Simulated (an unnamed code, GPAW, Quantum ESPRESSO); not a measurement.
# Bands by layer and vacuum level of bilayer T-MgBr2, part 5 of 7

Aim: the bands that angle-resolved photoemission would see on bilayer T-MgBr2, and the vacuum level.

unnamed code, Quantum ESPRESSO 7.5 and GPAW 26.7.0; DFT, PBEsol, plane-wave PAW, default files, scalar-relativistic (the session's first sound run).

So far, gap on the k-mesh (eV): step 3 (relaxing the atoms) 4.64; step 4 (bands by layer) 4.64.

## Step 8: Quantum ESPRESSO: bands

Level of this step: DFT, PBEsol, plane waves, ultrasoft GBRV pseudopotentials, scalar-relativistic (Quantum ESPRESSO).

The bands are solved at chosen points on the fixed potential, and their plane-wave coefficients give each state's share by layer.

File bands.in:

```
&control
  calculation = 'bands'
  prefix = 'pes'
  outdir = './tmp'
  pseudo_dir = './pp'
  verbosity = 'high'
/
&system
  ibrav = 0
  nat = 6
  ntyp = 2
  ecutwfc = 40.0
  ecutrho = 200.0
  occupations = 'smearing'
  nbnd = 34
  smearing = 'fd'
  degauss = 0.00147
/
&electrons
  conv_thr = 6e-09
  mixing_beta = 0.3
  electron_maxstep = 120
  mixing_mode = 'local-TF'
  diago_full_acc = .true.
/
ATOMIC_SPECIES
Br 79.9040 br_pbesol_v1.4.uspp.F.UPF
Mg 24.3050 mg_pbesol_v1.4.uspp.F.UPF
CELL_PARAMETERS angstrom
 3.810000000 0.000000000 0.000000000
 -1.905000000 3.299556788 0.000000000
 0.000000000 0.000000000 24.390000000
ATOMIC_POSITIONS crystal
Br 0.333333333 0.666666667 0.685046659
Mg -0.000000000 -0.000000000 0.623558965
Br 0.666666667 0.333333333 0.562339698
Br 0.333333333 0.666666667 0.437660302
Mg 0.000000000 0.000000000 0.376441035
Br 0.666666667 0.333333333 0.314953341
K_POINTS crystal
48
 0.33333333 0.33333333 0.00000000 1
 0.31666667 0.31666667 0.00000000 1
 0.30000000 0.30000000 0.00000000 1
 0.28333333 0.28333333 0.00000000 1
 0.26666667 0.26666667 0.00000000 1
 0.25000000 0.25000000 0.00000000 1
 ! [... 40 more points ...]
 0.36666667 0.26666667 0.00000000 1
 0.35000000 0.30000000 0.00000000 1
```

Started as:

```sh
$ OMP_NUM_THREADS=1 mpirun -n 8 pw.x -nk 8 -in bands.in > bands.out
```

Log:

```text
[banner, memory and clock lines left out]
Program PWSCF v.7.5 starts

          URL

     Atomic positions and unit cell read from directory:
     ./tmp/pes.save/

     Message from routine setup:
     using ibrav=0 with symmetry is DISCOURAGED, use correct ibrav instead

     G-vector sticks info

     bravais-lattice index     =            0
     lattice parameter (alat)  =       7.1999  a.u.
     unit-cell volume          =    2069.1358 (a.u.)^3
     number of atoms/cell      =            6
     number of atomic types    =            2
     number of electrons       =        48.00
     number of Kohn-Sham states=           34
     kinetic-energy cutoff     =      40.0000  Ry
     charge density cutoff     =     200.0000  Ry
     Exchange-correlation= SLA  PW   PSX  PSC
                           (   1   4  10   8   0   0   0)

     celldm(1)=   7.199857  celldm(2)=   0.000000  celldm(3)=   0.000000
     celldm(4)=   0.000000  celldm(5)=   0.000000  celldm(6)=   0.000000

     crystal axes: (cart. coord. in units of alat)
               a(1) = (   1.000000   0.000000   0.000000 )
               a(2) = (  -0.500000   0.866025   0.000000 )
               a(3) = (   0.000000   0.000000   6.401575 )

     reciprocal axes: (cart. coord. in units 2 pi/alat)
               b(1) = (  1.000000  0.577350 -0.000000 )
               b(2) = (  0.000000  1.154701  0.000000 )
               b(3) = (  0.000000 -0.000000  0.156212 )

     PseudoPot. # 1 for Br read from file:
     ./pp/br_pbesol_v1.4.uspp.F.UPF
     Pseudo is Ultrasoft + core correction, Zval =  7.0
     Generated by new atomic code, or converted to UPF format
     Using radial grid of  879 points,  6 beta functions with:
                l(1) =   0
                l(2) =   0
                l(3) =   1
                l(4) =   1
                l(5) =   2
                l(6) =   2
     Q(r) pseudized with  8 coefficients,  rinner =    1.200   1.200   1.200
                                                       1.200   1.200

     PseudoPot. # 2 for Mg read from file:
     ./pp/mg_pbesol_v1.4.uspp.F.UPF
     Pseudo is Ultrasoft, Zval = 10.0
     Generated by new atomic code, or converted to UPF format
     Using radial grid of  821 points,  7 beta functions with:
                l(1) =   0
                l(2) =   0
                l(3) =   0
                l(4) =   1
                l(5) =   1
                l(6) =   2
                l(7) =   2
     Q(r) pseudized with  8 coefficients,  rinner =    1.200   1.200   1.200
                                                       1.200   1.200

     atomic species   valence    mass     pseudopotential
     Br                7.00    79.90400     Br( 1.00)
     Mg               10.00    24.30500     Mg( 1.00)

     12 Sym. Ops., with inversion, found

                                    s                        frac. trans.

      isym =  1     identity

 cryst.   s( 1) = (     1          0          0      )
                  (     0          1          0      )
                  (     0          0          1      )

 cart.    s( 1) = (  1.0000000 -0.0000000  0.0000000 )
                  (  0.0000000  1.0000000  0.0000000 )
                  (  0.0000000  0.0000000  1.0000000 )

      isym =  2     180 deg rotation - cart. axis [1,0,0]

 cryst.   s( 2) = (     1          0          0      )
                  (    -1         -1          0      )
                  (     0          0         -1      )

 cart.    s( 2) = (  1.0000000 -0.0000000  0.0000000 )
                  (  0.0000000 -1.0000000  0.0000000 )
                  (  0.0000000  0.0000000 -1.0000000 )

      isym =  3     120 deg rotation - cryst. axis [0,0,1]

 cryst.   s( 3) = (     0          1          0      )
                  (    -1         -1          0      )
                  (     0          0          1      )

 cart.    s( 3) = ( -0.5000000 -0.8660254  0.0000000 )
                  (  0.8660254 -0.5000000  0.0000000 )
                  (  0.0000000  0.0000000  1.0000000 )

      isym =  4     120 deg rotation - cryst. axis [0,0,-1]

 cryst.   s( 4) = (    -1         -1          0      )
                  (     1          0          0      )
                  (     0          0          1      )

 cart.    s( 4) = ( -0.5000000  0.8660254  0.0000000 )
                  ( -0.8660254 -0.5000000  0.0000000 )
                  (  0.0000000  0.0000000  1.0000000 )

      isym =  5     180 deg rotation - cryst. axis [0,1,0]

 cryst.   s( 5) = (    -1         -1          0      )
[...]
cart.    s( 5) = ( -0.5000000 -0.8660254  0.0000000 )
[...]
isym =  6     180 deg rotation - cryst. axis [1,1,0]

 cryst.   s( 6) = (     0          1          0      )
[...]
cart.    s( 6) = ( -0.5000000  0.8660254  0.0000000 )
[...]
isym =  7     inversion

 cryst.   s( 7) = (    -1          0          0      )
[...]
cart.    s( 7) = ( -1.0000000  0.0000000  0.0000000 )
[...]
isym =  8     inv. 180 deg rotation - cart. axis [1,0,0]

 cryst.   s( 8) = (    -1          0          0      )
[...]
cart.    s( 8) = ( -1.0000000  0.0000000  0.0000000 )
[...]
isym =  9     inv. 120 deg rotation - cryst. axis [0,0,1]

 cryst.   s( 9) = (     0         -1          0      )
[...]
cart.    s( 9) = (  0.5000000  0.8660254  0.0000000 )
[...]
isym = 10     inv. 120 deg rotation - cryst. axis [0,0,-1]

 cryst.   s(10) = (     1          1          0      )
[...]
cart.    s(10) = (  0.5000000 -0.8660254  0.0000000 )
[...]
isym = 11     inv. 180 deg rotation - cryst. axis [0,1,0]

 cryst.   s(11) = (     1          1          0      )
                  (     0         -1          0      )
                  (     0          0          1      )

 cart.    s(11) = (  0.5000000  0.8660254  0.0000000 )
                  (  0.8660254 -0.5000000  0.0000000 )
                  (  0.0000000  0.0000000  1.0000000 )

      isym = 12     inv. 180 deg rotation - cryst. axis [1,1,0]

 cryst.   s(12) = (     0         -1          0      )
                  (    -1          0          0      )
                  (     0          0          1      )

 cart.    s(12) = (  0.5000000 -0.8660254  0.0000000 )
                  ( -0.8660254 -0.5000000  0.0000000 )
                  (  0.0000000  0.0000000  1.0000000 )

   Cartesian axes

     site n.     atom                  positions (alat units)
         1        Br     tau(   1) = (  -0.0000000   0.5773503   4.3853774  )
[...]
k(    2) = (   0.3166667   0.5484828   0.0000000), wk =   0.0416667
        k(    3) = (   0.3000000   0.5196152   0.0000000), wk =   0.0416667
        k(    4) = (   0.2833333   0.4907477   0.0000000), wk =   0.0416667
        k(    5) = (   0.2666667   0.4618802   0.0000000), wk =   0.0416667
        k(    6) = (   0.2500000   0.4330127   0.0000000), wk =   0.0416667
        k(    7) = (   0.2333333   0.4041452   0.0000000), wk =   0.0416667
        k(    8) = (   0.2166667   0.3752777   0.0000000), wk =   0.0416667
        k(    9) = (   0.2000000   0.3464102   0.0000000), wk =   0.0416667
        k(   10) = (   0.1833333   0.3175426   0.0000000), wk =   0.0416667
        k(   11) = (   0.1666667   0.2886751   0.0000000), wk =   0.0416667
        k(   12) = (   0.1500000   0.2598076   0.0000000), wk =   0.0416667
        k(   13) = (   0.1333333   0.2309401   0.0000000), wk =   0.0416667
        k(   14) = (   0.1166667   0.2020726   0.0000000), wk =   0.0416667
        k(   15) = (   0.1000000   0.1732051   0.0000000), wk =   0.0416667
        k(   16) = (   0.0833333   0.1443376   0.0000000), wk =   0.0416667
[...]
cryst. coord.
[...]
k(   41) = (   0.4666667   0.0666667   0.0000000), wk =   0.0416667
        k(   42) = (   0.4500000   0.1000000   0.0000000), wk =   0.0416667
        k(   43) = (   0.4333333   0.1333333   0.0000000), wk =   0.0416667
        k(   44) = (   0.4166667   0.1666667   0.0000000), wk =   0.0416667
        k(   45) = (   0.4000000   0.2000000   0.0000000), wk =   0.0416667
        k(   46) = (   0.3833333   0.2333333   0.0000000), wk =   0.0416667
        k(   47) = (   0.3666667   0.2666667   0.0000000), wk =   0.0416667
        k(   48) = (   0.3500000   0.3000000   0.0000000), wk =   0.0416667

     Dense  grid:    98847 G-vectors     FFT dimensions: (  36,  36, 216)

     Smooth grid:    70883 G-vectors     FFT dimensions: (  30,  30, 192)

     The potential is recalculated from file :
     ./tmp/pes.save/charge-density

     negative rho (up, down):  9.820E-05 0.000E+00
     Starting wfcs are   26 randomized atomic wfcs +    8 random wfcs

     Band Structure Calculation
     Davidson diagonalization with overlap

     Computing kpt #:     1  of     6 on this pool
     c_bands:  1 eigenvalues not converged

     Computing kpt #:     2  of     6 on this pool
     c_bands:  2 eigenvalues not converged

     Computing kpt #:     3  of     6 on this pool
     c_bands:  1 eigenvalues not converged

     Computing kpt #:     4  of     6 on this pool
     c_bands:  1 eigenvalues not converged

     Computing kpt #:     5  of     6 on this pool

     Computing kpt #:     6  of     6 on this pool
     c_bands:  2 eigenvalues not converged

     ethr =  1.25E-11,  avg # of iterations =111.7

     End of band structure calculation

          k = 0.3333 0.5774 0.0000 (  8847 PWs)   bands (ev):

   -76.0524 -76.0524 -43.0109 -43.0109 -43.0109 -43.0109 -43.0099 -43.0099
   -15.2513 -15.2513 -15.2021 -15.2021  -5.3581  -5.2039  -4.9079  -4.9079
    -4.6275  -4.6275  -4.2060  -3.9831  -3.1578  -3.1578  -2.7454  -2.7454
     3.8676   4.4180   5.5152   5.5152   6.2168   6.2168   6.8604   7.4591
     7.6716   7.6720

          k = 0.3167 0.5485 0.0000 (  8843 PWs)   bands (ev):

   -76.0524 -76.0524 -43.0111 -43.0111 -43.0107 -43.0107 -43.0099 -43.0099
   -15.2658 -15.2502 -15.1997 -15.1994  -5.3675  -5.2439  -4.9164  -4.8594
    -4.6390  -4.6049  -4.1753  -3.9535  -3.2245  -3.0938  -2.7744  -2.7172
     3.8738   4.3999   5.4750   5.5567   6.1770   6.2272   6.8122   7.4031
     7.5673   7.6421

          k = 0.3000 0.5196 0.0000 (  8861 PWs)   bands (ev):

   -76.0524 -76.0524 -43.0112 -43.0112 -43.0105 -43.0105 -43.0099 -43.0099
   -15.2904 -15.2631 -15.1966 -15.1913  -5.3836  -5.3109  -4.9442  -4.7772
    -4.6404  -4.5418  -4.0967  -3.8762  -3.2952  -3.0350  -2.7998  -2.6900
     3.8956   4.3598   5.4108   5.6149   6.1187   6.2015   6.7265   7.3113
     7.4049   7.5282

          k = 0.2833 0.4907 0.0000 (  8855 PWs)   bands (ev):

   -76.0524 -76.0524 -43.0113 -43.0113 -43.0104 -43.0104 -43.0100 -43.0100
   -15.3230 -15.2860 -15.1959 -15.1827  -5.3916  -5.3646  -4.9737  -4.7595
    -4.5547  -4.4551  -3.9901  -3.7691  -3.3623  -3.0010  -2.8027  -2.6658
     3.9348   4.3153   5.3376   5.6525   6.0686   6.1353   6.6333   7.2138
     7.2629   7.3709

          k = 0.2667 0.4619 0.0000 (  8841 PWs)   bands (ev):

[...]
7.2166   7.2223

          k = 0.2500 0.4330 0.0000 (  8845 PWs)   bands (ev):

[...]
7.0838   7.2241

          k = 0.2333 0.4041 0.0000 (  8845 PWs)   bands (ev):

[...]
6.9572   7.0956

          k = 0.2167 0.3753 0.0000 (  8831 PWs)   bands (ev):

[...]
6.7753   6.8604

          k = 0.2000 0.3464 0.0000 (  8805 PWs)   bands (ev):

[...]
6.5263   6.6651

          k = 0.1833 0.3175 0.0000 (  8811 PWs)   bands (ev):

[...]
6.2674   6.5317

          k = 0.1667 0.2887 0.0000 (  8821 PWs)   bands (ev):

[...]
6.2537   6.5206

          k = 0.1500 0.2598 0.0000 (  8831 PWs)   bands (ev):

[...]
6.2550   6.5034

          k = 0.1333 0.2309 0.0000 (  8823 PWs)   bands (ev):

[...]
6.1916   6.5431

          k = 0.1167 0.2021 0.0000 (  8829 PWs)   bands (ev):

[...]
6.1175   6.6434

          k = 0.1000 0.1732 0.0000 (  8835 PWs)   bands (ev):

[...]
k = 0.0833 0.1443 0.0000 (  8843 PWs)   bands (ev):

[...]
k = 0.4667 0.3464 0.0000 (  8874 PWs)   bands (ev):

[...]
6.9219   7.3276

          k = 0.4500 0.3753 0.0000 (  8856 PWs)   bands (ev):

[...]
6.8893   7.1281

          k = 0.4333 0.4041 0.0000 (  8860 PWs)   bands (ev):

[...]
6.7947   7.0452

          k = 0.4167 0.4330 0.0000 (  8860 PWs)   bands (ev):

[...]
6.8183   7.0891

          k = 0.4000 0.4619 0.0000 (  8856 PWs)   bands (ev):

[...]
7.0195   7.1840

          k = 0.3833 0.4907 0.0000 (  8858 PWs)   bands (ev):

[...]
7.2686   7.3261

          k = 0.3667 0.5196 0.0000 (  8847 PWs)   bands (ev):

   -76.0524 -76.0524 -43.0112 -43.0112 -43.0105 -43.0105 -43.0099 -43.0099
   -15.2825 -15.2579 -15.1984 -15.1950  -5.4114  -5.3404  -4.9648  -4.7177
    -4.6755  -4.5327  -4.0804  -3.8754  -3.2592  -3.0582  -2.7920  -2.7025
     3.8760   4.3150   5.4681   5.5642   6.1225   6.1509   6.5570   7.0845
     7.4948   7.5038

          k = 0.3500 0.5485 0.0000 (  8849 PWs)   bands (ev):

   -76.0524 -76.0524 -43.0111 -43.0111 -43.0107 -43.0107 -43.0099 -43.0099
   -15.2643 -15.2497 -15.2001 -15.2000  -5.3715  -5.2493  -4.9249  -4.8433
    -4.6443  -4.6041  -4.1727  -3.9529  -3.2162  -3.1009  -2.7716  -2.7204
     3.8714   4.3935   5.5161   5.5171   6.1856   6.2151   6.7770   7.3553
     7.6110   7.6487

     XML data file, pseudopotentials, collected wavefunctions

```

Hardware: 8 MPI ranks of AMD EPYC 7B13 (Zen 3), shared host.

A(k,E), total over k along the path and E. Zero: valence-band maximum.

Ten even steps from '0' (0.05 eV⁻¹) to '9' (7.31 eV⁻¹), each cell a mean:
```
111224455322222332212233333211
111122222321112333332222321111
112211122223232223322111112221
000000001222222211112222221000
000000000011111000000001000000
000000000000100000000000000000
000000000000000000000000000000
000000000000000000000000000000
000000000000000000000000000000
000000000000000000000000000000
000000000000000000000000000000
000000000000000000000000000000
000011122346665432211100000000
333444567899999876666655554433
334455545543234555555566554433
334443443210000133333333345433
554433321000000012322111112455
654443332221112222343333333455
122211001111111110112333333321
000000000000000000000000000000
000000000000000000000000000000
000000000000000000000000000000
```
Columns: k along the path (Å⁻¹) from 0 to 2.60; rows upwards: E (eV) from -5.43 to 7.60.

Peaks of A(k,E) at the labelled points: for each region the eleven nearest the zero at most, each over 6 % of that point's highest, and the highest may be left out; weight and spread sum the levels within three half widths or 0.3 eV, so near peaks share levels. Peaks of the spectral function, the first 40 of 64 rows:

```tsv
point	weight on	E (eV)	A (1/eV)	weight near the peak	rms spread of levels (eV)
K	total	-2.63	5.299	6	0.271
K	total	-2.41	5.147	6	0.311
K	total	-1.93	3.412	4	0.278
K	total	-0.87	4.072	4	0.206
K	total	-0.49	3.964	4	0.206
K	total	6.15	1.836	2	0.275
K	total	6.67	1.889	2	0.275
K	top	-2.39	1.655	1.841	0.314
K	top	-1.95	1.026	1.279	0.269
K	top	-0.89	1.316	1.225	0.205
K	top	-0.51	1.14	1.225	0.205
K	top	6.15	0.632	0.719	0.275
K	top	6.67	0.704	0.719	0.275
K	middle	-2.63	2.346	2.426	0.259
K	middle	-1.79	1.388	1.441	0.281
K	middle	-0.87	1.443	1.55	0.204
K	middle	-0.49	1.687	1.55	0.204
K	middle	6.13	0.571	0.562	0.273
K	middle	6.67	0.481	0.562	0.273
Γ	total	-3.25	1.874	2	0.261
Γ	total	-2.75	1.91	2	0.261
Γ	total	-0.33	8.653	10	0.27
Γ	total	-0.07	9.608	9	0.172
Γ	total	4.65	1.865	1	0
Γ	total	5.29	2.052	1	0
Γ	total	5.97	3.469	2	0.001
Γ	total	7.07	2.519	2	0.124
Γ	total	7.17	2.518	2	0.124
Γ	top	-3.25	0.574	0.682	0.258
Γ	top	-2.75	0.706	0.682	0.258
Γ	top	-0.87	0.886	1.328	0.236
Γ	top	-0.07	2.826	2.498	0.165
Γ	top	4.65	0.573	0.302	0
Γ	top	5.27	0.75	0.391	0
Γ	top	5.97	0.937	0.531	0.001
Γ	top	7.21	0.742	0.552	0.121
Γ	middle	-3.27	0.726	0.636	0.25
Γ	middle	-2.77	0.496	0.636	0.25
Γ	middle	-0.35	4.014	4.329	0.251
Γ	middle	-0.07	3.955	4.005	0.179
```

Levels are drawn here with a half width of 0.2 eV, so heights of A(k,E) don't compare between steps with other widths.

[end of part 5 of 7]

[Logs are printed without paths, hosts, clocks, repeated set-up lines and the standing remarks that a program may print on its own settings, such as how far it seeks lower states.]

[Hosts, paths, dates, database ids (printed as entryN), source tags and the programs' standing remarks are cut or masked in the printed files.]

[Maps of the electrostatic potential energy from the unnamed code leave out the sawtooth potential of an applied field or a dipole correction, so their vacuum need not be flat; work functions include it.]
